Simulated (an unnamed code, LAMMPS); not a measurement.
# A ladder of settings on aqueous Li+ and Br-, 4.3 mol of salt per kg of water at 280 K (202 atoms)

One fixed geometry of aqueous Li+ and Br-, 4.3 mol of salt per kg of water at 280 K (202 atoms) is solved on a ladder of settings. A setting counts as converged where the r.m.s. difference of forces stays under 1 % of the r.m.s. force.

Calculated with the unnamed code; Kohn-Sham DFT, PBE+D3(BJ), PAW (set soft_2), plane waves.

This is a report of a sequence of runs, with most program output left out.

### 1. Set-up

The cell holds 202 atoms: 64 O, 128 H, 5 Li and 5 Br. Cell: a = 12.847 Å, b = 12.847 Å, c = 12.847 Å, α = 90.0°, β = 90.0°, γ = 90.0°. 64 H2O, 5 Li+, 5 Br- placed at random, at 1.24 g/cm³; overlaps pushed apart, then 10 ps at 420 K with Joung-Cheatham ions (J. Phys. Chem. B 112, 9020 (2008)); SPC/E water (Berendsen, Grigera and Straatsma, J. Phys. Chem. 91, 6269 (1987)). Snapshot after 20 ps at 280 K and fixed volume.

Limits known from the start: The network of contacts between molecules at the start is that of the classical potential that made the cell, and needn't be the one that DFT or experiment would give. The density was typed from a rule of thumb and may lie off the real one at this temperature. The Brillouin zone is sampled at Γ only, in a cell whose shortest periodic width is 13 Å.

### 2. The classical run that made the cell

A classical potential makes the cell, at a small fraction of what the same run would cost in DFT.

This step: classical MD, Joung-Cheatham ions (J. Phys. Chem. B 112, 9020 (2008)); SPC/E water (Berendsen, Grigera and Straatsma, J. Phys. Chem. 91, 6269 (1987)) (LAMMPS 22 Jul 2025 - Update 4).

in.lmp reads:

```
# aqueous Li+ and Br-, 4.3 mol of salt per kg of water
units real
atom_style full
boundary p p p
bond_style harmonic
angle_style harmonic
dihedral_style opls
improper_style harmonic
special_bonds lj 0 0 0.5 coul 0 0 0.75
read_data data.lmp
neigh_modify delay 0 every 1 check yes one 4000
comm_modify cutoff 12.0
timestep 0.5
thermo_style custom step time temp pe press density
thermo_modify norm yes
# push overlapping molecules apart
pair_style soft 2.6
pair_coeff * * 0.0
variable a equal ramp(1,60)
fix ad all adapt 1 pair soft a * * v_a
velocity all create 420 89318 mom yes dist gaussian
fix lim all nve/limit 0.03
fix lan all langevin 420 420 50 89319 zero yes
thermo 1000
run 3000 post no
unfix ad
pair_style lj/cut/coul/long 9.0
pair_modify mix arithmetic tail yes
pair_coeff 1 1 0.1553 3.1660   # O
pair_coeff 2 2 0.0000 1.0000   # H
pair_coeff 3 3 0.3367 1.4094   # Li
pair_coeff 4 4 0.0270 4.9017   # Br
kspace_style pppm 1.0e-4
thermo 100
# [... 17 lines left out ...]
compute msd all msd com yes
thermo 5000
fix md all nvt temp 280 280 100
run 20000 post no
print "== T280: mean square displacement over the hold $(c_msd[4]:%.2f) A^2"
unfix md
uncompute msd
write_dump all custom T280.dump id type xs ys zs modify sort id
```

Started as:

```sh
> lmp -in in.lmp -log none -nocite
```

The input also reads data.lmp (atoms, bonds and types; not printed here).

### 3. Plane-wave single point

This run is the reference for what follows, at a cutoff of 420 eV.

input.yaml reads:

```yaml
crystal:
  lattice:
    - [12.84699, 0.0, 0.0]
    - [0.0, 12.84699, 0.0]
    - [0.0, 0.0, 12.84699]
  atoms:
    - { symbol: O, position: [0.52507, 0.82026, 0.74207] }
    - { symbol: H, position: [0.48072, 0.81905, 0.67812] }
    - { symbol: H, position: [0.53701, 0.89399, 0.76398] }
    - { symbol: O, position: [0.13278, 0.05256, 0.174] }
    - { symbol: H, position: [0.0923, 0.1159, 0.1538] }
    - { symbol: H, position: [0.1867, 0.03786, 0.11981] }
    - { symbol: O, position: [0.31679, 0.03352, 0.0486] }
    - { symbol: H, position: [0.32953, 0.03214, 0.97182] }
    - { symbol: H, position: [0.32759, 0.96226, 0.07798] }
    - { symbol: O, position: [0.63717, 0.74175, 0.95208] }
    - { symbol: H, position: [0.71013, 0.738, 0.97893] }
    - { symbol: H, position: [0.58932, 0.76266, 0.0098] }
    - { symbol: O, position: [0.65479, 0.94097, 0.26393] }
    - { symbol: H, position: [0.5957, 0.90533, 0.22792] }
    - { symbol: H, position: [0.63726, 0.01608, 0.27445] }
    - { symbol: O, position: [0.06565, 0.47872, 0.10233] }
    - { symbol: H, position: [0.01184, 0.49907, 0.15476] }
    - { symbol: H, position: [0.08157, 0.40287, 0.10959] }
    - { symbol: O, position: [0.35695, 0.69615, 0.26688] }
    - { symbol: H, position: [0.38721, 0.75345, 0.22376] }
    - { symbol: H, position: [0.40871, 0.63836, 0.27326] }
    - { symbol: O, position: [0.99668, 0.92427, 0.01526] }
    - { symbol: H, position: [0.06032, 0.9262, 0.97048] }
    - { symbol: H, position: [0.01745, 0.92931, 0.0901] }
    - { symbol: O, position: [0.86279, 0.08626, 0.32382] }
    - { symbol: H, position: [0.79554, 0.06812, 0.28908] }
    - { symbol: H, position: [0.88245, 0.15937, 0.30574] }
    - { symbol: O, position: [0.88654, 0.00684, 0.58803] }
    - { symbol: H, position: [0.84945, 0.93855, 0.58359] }
    - { symbol: H, position: [0.90876, 0.01956, 0.66154] }
    - { symbol: O, position: [0.96878, 0.13159, 0.06258] }
    - { symbol: H, position: [0.89687, 0.15772, 0.04829] }
    [... 164 atom lines left out ...]
    - { symbol: Li, position: [0.84342, 0.1177, 0.4949] }
    - { symbol: Br, position: [0.94534, 0.48321, 0.50969] }
    - { symbol: Br, position: [0.40881, 0.47066, 0.62817] }
    - { symbol: Br, position: [0.47714, 0.83365, 0.11581] }
    - { symbol: Br, position: [0.1803, 0.90937, 0.81666] }
    - { symbol: Br, position: [0.48523, 0.05713, 0.61494] }
kpoints:
  mp_grid: { grid: [1, 1, 1] }
hamiltonian:
  xc: pbe
  dispersion: d3bj
scf:
  occupations: { method: fixed }
output:
  forces: true
  stress: true
  populations: true
  dos:
    method: { smearing: { sigma: 0.15 } }
    de: 0.1
    projected: { site_lists: { Br: [Br], H: [H], Li: [Li], O: [O] } }
  eigenvalues: true
  write_density: true
  write_potential: true
  volumetric_format: npy
  elf: true
```

Started as:

```sh
> dft run input.yaml --threads 8 --pin off --max-ram 15872MiB --backend cpu --events-out ev --progress --plain --runs-dir out
```

Run time: 15 s. Hardware: 8 threads of Intel Xeon Platinum 8488C (Sapphire Rapids), shared host; peak memory 3.1 GiB; 98 s of CPU time.

The program notes that the exchange-correlation potential is rough where the density is thin.

Read from the output:

* free energy: -53338.3190 eV
* free energy per atom: -264.0511 eV/atom
* SCF cycles: 9
* pressure: -2.379 GPa
* r.m.s. force component: 0.5077 eV/Å
* longest force: 1.581 eV/Å
* Fermi energy: -1.737 eV
* gap (highest filled to lowest empty level): 3.98 eV
* spilling of the projection: 0.01028

The r.m.s. force component of 0.51 eV/Å and the pressure of -2.4 GPa set the scale for the differences below.

### 4. Functional LDA (no dispersion)

LDA has no gradient correction and tends to overbind. Besides, the dispersion term is dropped.

This step: Kohn-Sham DFT, LDA, PAW (set soft_2), plane waves (unnamed code).

Edit input.yaml of step 3 so:

```diff
@@ -10,4 +10,3 @@
 hamiltonian:
-  xc: pbe
-  dispersion: d3bj
+  xc: lda
 scf:
@@ -23,5 +22 @@
   eigenvalues: true
-  write_density: true
-  write_potential: true
-  volumetric_format: npy
-  elf: true
```

The job ended after 14 s (8 threads; peak memory 2.9 GiB).

Keys that differ from the reference: hamiltonian.dispersion removed and hamiltonian.xc = "lda".

Forces differ from the reference by 174 meV/Å r.m.s., 34 % of their size; the pressure by -1.1 GPa and the gap by -0.34 eV.

### 5. Support functions high

With localised support functions most steps grow linearly with size, though the diagonalisation grows faster unless the density matrix is cut; this run measures error and cost at this size. Besides, the program derives a nominal cutoff of 631 eV for this run, against the reference's 420.

This step: Kohn-Sham DFT, PBE+D3(BJ), PAW (set soft_2), localised support functions (high) (unnamed code).

input.yaml, the sections that differ from step 4:

```yaml
hamiltonian:
  xc: pbe
  dispersion: d3bj
scf:
  occupations: { method: fixed }
  eigensolver: { kind: { support_functions: { accuracy: high } } }
  max_iter: 150
output:
  forces: true
  stress: true
  populations: true
  dos:
    method: { smearing: { sigma: 0.1 } }
    de: 0.1
    projected: { site_lists: { Br: [Br], H: [H], Li: [Li], O: [O] } }
  eigenvalues: true
# crystal, kpoints: as in step 4
```

Elapsed: 5.1 min, on 8 threads; peak memory 13 GiB.

The program notes that the band table was not solved further than the SCF left it and it switched symmetry off.

Keys that differ from the reference: support_functions.accuracy = "high" and scf.max_iter = 150.

Forces differ from the reference by 12 meV/Å r.m.s., 2.4 % of their size, over a tolerance of 1 %; the energy by -5.7 meV/atom and the pressure by -0.071 GPa. It took 5.1 min and 18 cycles; the reference's time can't be set against it, since the two runs asked for unlike analyses.

### 6. Cutoff 200 eV

A lower cutoff means fewer plane waves; the question is what that does to the forces. It goes from 420 to 200 eV.

This step: Kohn-Sham DFT, PBE+D3(BJ), PAW (set soft_2), plane waves (unnamed code).

Edit input.yaml of step 5 so:

```diff
@@ -14,4 +14,2 @@
   occupations: { method: fixed }
-  eigensolver: { kind: { support_functions: { accuracy: high } } }
-  max_iter: 150
 output:
@@ -25 +23,3 @@
   eigenvalues: true
+basis:
+  ecutwfc: "200 eV"
```

Run time: 7.1 s. Hardware: 8 threads; peak memory 1.4 GiB; 47 s of CPU time.

The program notes that the cutoff lies under the one recommended for these potentials.

Forces differ from the reference by 550 meV/Å r.m.s., 108 % of their size, far over a tolerance of 1 %; the energy by +2165 meV/atom, the pressure by -3.2 GPa and the gap by -0.32 eV. The setting is coarser than the default on purpose.

### 7. Dispersion off

The dispersion term is taken out, to show its share in the forces. Such a term doesn't depend on the density, so the levels stay.

This step: Kohn-Sham DFT, PBE, PAW (set soft_2), plane waves (unnamed code).

input.yaml, the sections that differ from step 6:

```yaml
hamiltonian:
  xc: pbe
output:
  forces: true
  stress: true
  populations: true
  dos:
    method: { smearing: { sigma: 0.08 } }
    de: 0.1
    projected: { site_lists: { Br: [Br], H: [H], Li: [Li], O: [O] } }
  eigenvalues: true
# crystal, kpoints, scf: as in step 6
# basis: removed
```

The job ended after 12 s (8 threads; peak memory 3.1 GiB; 89 s of CPU time).

Forces differ from the reference by 2.7 meV/Å r.m.s., 0.53 % of their size; the pressure by +0.68 GPa.

### 8. A run with a doubtful setting

The input is spoilt on purpose; the run shows how that looks.

This step: Kohn-Sham DFT, PBE+D3(BJ), PAW (set soft_2), localised support functions (low) (unnamed code).

input.yaml, the sections that differ from step 7:

```yaml
hamiltonian:
  xc: pbe
  dispersion: d3bj
scf:
  occupations: { method: tetrahedron }
  eigensolver: { kind: { support_functions: { accuracy: low } } }
  max_iter: 75
output:
  forces: true
# crystal, kpoints: as in step 7
```

The job ended after 0.03 s (8 threads; peak memory 0.044 GiB).

The run ended with an error.

The program's message: “Error: scf.eigensolver.kind.support_functions with scf.occupations.method: tetrahedron|tetrahedron_uncorrected — tetrahedra are not implemented on support functions; set another scf.occupations.method …”

The fault in the input: tetrahedra on support functions (support_functions.accuracy = "low" and scf.occupations.method = "tetrahedron"). The fix is to go back to the occupations of the reference.

### 9. Cost against change

Each row is set against the plane-wave reference (Kohn-Sham DFT, PBE+D3(BJ), PAW (set soft_2), plane waves; r.m.s. force component 0.508 eV/Å). Energies are set beside the reference only for runs with its functional, potentials and electron count. The program adds a Pulay correction for the finite basis to its stress, so pressure follows the cutoff otherwise than in a code without one. Times are for 8 threads of Intel Xeon Platinum 8488C (Sapphire Rapids), shared host. The reference's time includes ELF and grids, which some other runs skip.

```csv
run,"Δ force, r.m.s. (meV/Å)",share of r.m.s. force (%),Δ energy (meV/atom),Δ pressure (GPa),Δ gap (eV),cycles,time,host memory (GiB)
reference,-,-,-,-,-,9,15 s,3.1
functional LDA (no dispersion),174,34.4,-,-1.13,-0.344,9,14 s,2.9
support functions high,12.1,2.38,-5.72,-0.0712,7.0e-4,18,5.1 min,13
cutoff 200 eV,550,108,2165,-3.21,-0.323,11,7.1 s,1.4
dispersion off,2.67,0.527,-,0.680,0,9,12 s,3.1
```

### 10. What the reference run shows

With the settings judged, the reference run is read for its physics.

Neighbours are counted within 1.21 Å (H-O), 2.38 Å (O-Li).

Length of the force by element and coordination:

```csv
element,coordination,atoms,mean length of the force (eV/Å),spread,least,most
Br,all,5,0.448,0.234,0.175,0.786
H,all,128,0.942,0.295,0.268,1.58
Li,all,5,0.481,0.199,0.208,0.770
O,all,64,0.619,0.258,0.145,1.34
O,2,44,0.578,0.234,0.145,1.12
O,3,20,0.708,0.283,0.279,1.34
```

Löwdin charges by element and coordination (they lack the spilled electrons, 0.029 e an atom on average):

```csv
element,coordination,atoms,mean charge (e),spread,least,most
Br,all,5,-0.455,0.0239,-0.496,-0.422
H,all,128,0.382,0.0159,0.332,0.410
Li,all,5,0.779,0.0074,0.764,0.784
O,all,64,-0.700,0.0273,-0.764,-0.647
O,2,44,-0.687,0.0197,-0.731,-0.647
O,3,20,-0.728,0.019,-0.764,-0.681
```

States in the cell by windows of 1 eV, zero at the Fermi level; the larger projections on atomic orbitals stand beside the total:

```csv
from (eV),to (eV),total,O p,H s,Br p
-14,-13,3.5,0.0,0.2,0.0
-13,-12,6.4,0.0,0.4,0.0
-12,-9,0.0,0.0,0.0,0.0
-9,-8,9.1,6.1,2.7,0.0
-8,-7,47.7,32.5,14.0,0.2
-7,-6,69.1,47.7,19.9,0.3
-6,-5,2.2,1.5,0.6,0.0
-5,-4,25.2,19.4,2.7,0.3
-4,-3,62.8,50.2,4.7,1.0
-3,-2,44.2,38.2,1.7,0.7
-2,-1,83.8,75.8,0.6,6.0
-1,0,68.0,48.3,0.5,18.5
0,1,2.0,1.3,0.0,0.7
1,3,0.0,0.0,0.0,0.0
3,4,0.9,0.0,0.5,0.0
4,5,2.4,0.2,1.4,0.0
```

With fixed occupations the program's Fermi level is the highest filled level; weight inside the gap is the broadening of levels at its edges.

Between -26 and -14 eV lie 128 more states.

The levels nearest the highest filled one (over half full), pooled over k-points and spins:

```csv
level less the highest filled one (eV),occupation
-0.329,2
-0.296,2
-0.220,2
-0.210,2
-0.0858,2
0,2
3.98,0
4.98,0
5.06,0
5.30,0
5.38,0
5.49,0
```

Electrostatic potential energy in the ac plane at fractional y = 0.068, with atoms of O and H and Br within 0.2 Å of it. With pseudopotentials it is smooth inside the atoms' cores, unlike the true potential.

Values in eV, 13 rows by 16 columns, each cell a mean:
```
  4   4   4   4   1  -5   2   2 -13 -19   4   4   4   0   2   3
  4   4   4   4   0 -13 -14   2  -9   1   4   4   3  -6 -10   2
-24  -2   4   4   0 -13 -25   0   4   4   4   5   6   5   4 -14
 -5   3   5   5   4   3  -4  -2   1   3   2   5   6   5   4  -2
  5   5   5   5   5   4  -1 -28 -27   0   4   5   6   5   0   3
  6   5   5   5   5   4   1 -18 -18   0   0   4   5   2  -1   5
  5   5   4   4   5   5   5   5   4   4   3   4   3  -6   0   5
  5   4 -15  -2   5   5   5   5   5   5   5   5   4   2   3   5
  5   4  -5   2   5   5   5   5   5   4   3   4  -3 -22 -19   4
  5   3  -2   4   5   5   0  -1   4   2   0   3  -6  -7   0   5
  4 -10 -29  -1   4   3 -10  -2   4   4   4   4   4   4   5   5
  2   0  -7  -5   0  -5  -1   2   4   5   5   5   5   5   4  -1
 -3   3   3   3  -5 -19   2   4   4   3   5   5   5   5   3 -13
```
Columns run along a (12.8 Å; values clipped at the 3rd and 97th percentile), rows up along c (12.8 Å). Atoms in or near the plane, at fractional coordinates: O at (0.13, 0.17), H at (0.80, 0.29), H at (0.97, 0.04), H at (0.52, 0.91), O at (0.99, 0.78), H at (0.16, 0.41), O at (0.37, 0.83), H at (0.40, 0.76), Br at (0.49, 0.61).

Valence density in the ac plane at fractional y = 0.068, with atoms of O and H and Br within 0.2 Å of it. It is the smooth field of the valence electrons, not physical close to the nuclei.

Ten steps, logarithmic in the rise over the least value, from '0' (0.0 e/Å³) to '9' (5.7 e/Å³), each cell a mean:
```
1000000001234421012578752000123321111
0000000000122332113677742001246643211
1110000001135775323554321001356665322
5431100001357998421111100001234444345
9863100001256887421000001111111111369
9853100000123466421110012232210001369
6431000000001123333321122222100001245
2100000000000123566553211111000123322
0000000000000124665664210000001244421
0000000000000124665664221111112456421
0000000000000113455543233222112345421
0000000000000001222221123322112442100
0000112100000000000000011111101320000
0001356521000000000000000000001221100
0002467631000000000000000000013565310
0001356531000000000000112110246898520
0001244320000123321001234311257898520
0002343210000246653111244321245554310
0024787420001246653100122210011111100
0136998531001246532000000000000000000
2135787632223334310000000000000001122
4212334422466532100000000000111001355
6310001113688742000112110001111112367
4210000012467631001245431000111111245
```
Columns run along a (12.8 Å), rows up along c (12.8 Å). Atoms in or near the plane, at fractional coordinates: O at (0.13, 0.17), H at (0.80, 0.29), H at (0.97, 0.04), H at (0.52, 0.91), O at (0.99, 0.78), H at (0.16, 0.41), O at (0.37, 0.83), H at (0.40, 0.76), Br at (0.49, 0.61).

Mean Löwdin charges: Br -0.46, H +0.38, Li +0.78, O -0.70 e (they miss 1.0 % of the electrons, so they add up to more than the cell's charge). The largest share in the top eV of filled states is O p (71 % of the projected weight), and in the lowest eV of empty states H s (63 % of the projected weight).

[end of part 1 of 2]

[Logs are printed without paths, hosts, clocks, repeated set-up lines and the standing remarks that a program may print on its own settings, such as how far it seeks lower states.]

[Hosts, paths, dates, database ids (printed as entryN), source tags and the programs' standing remarks are cut or masked in the printed files.]
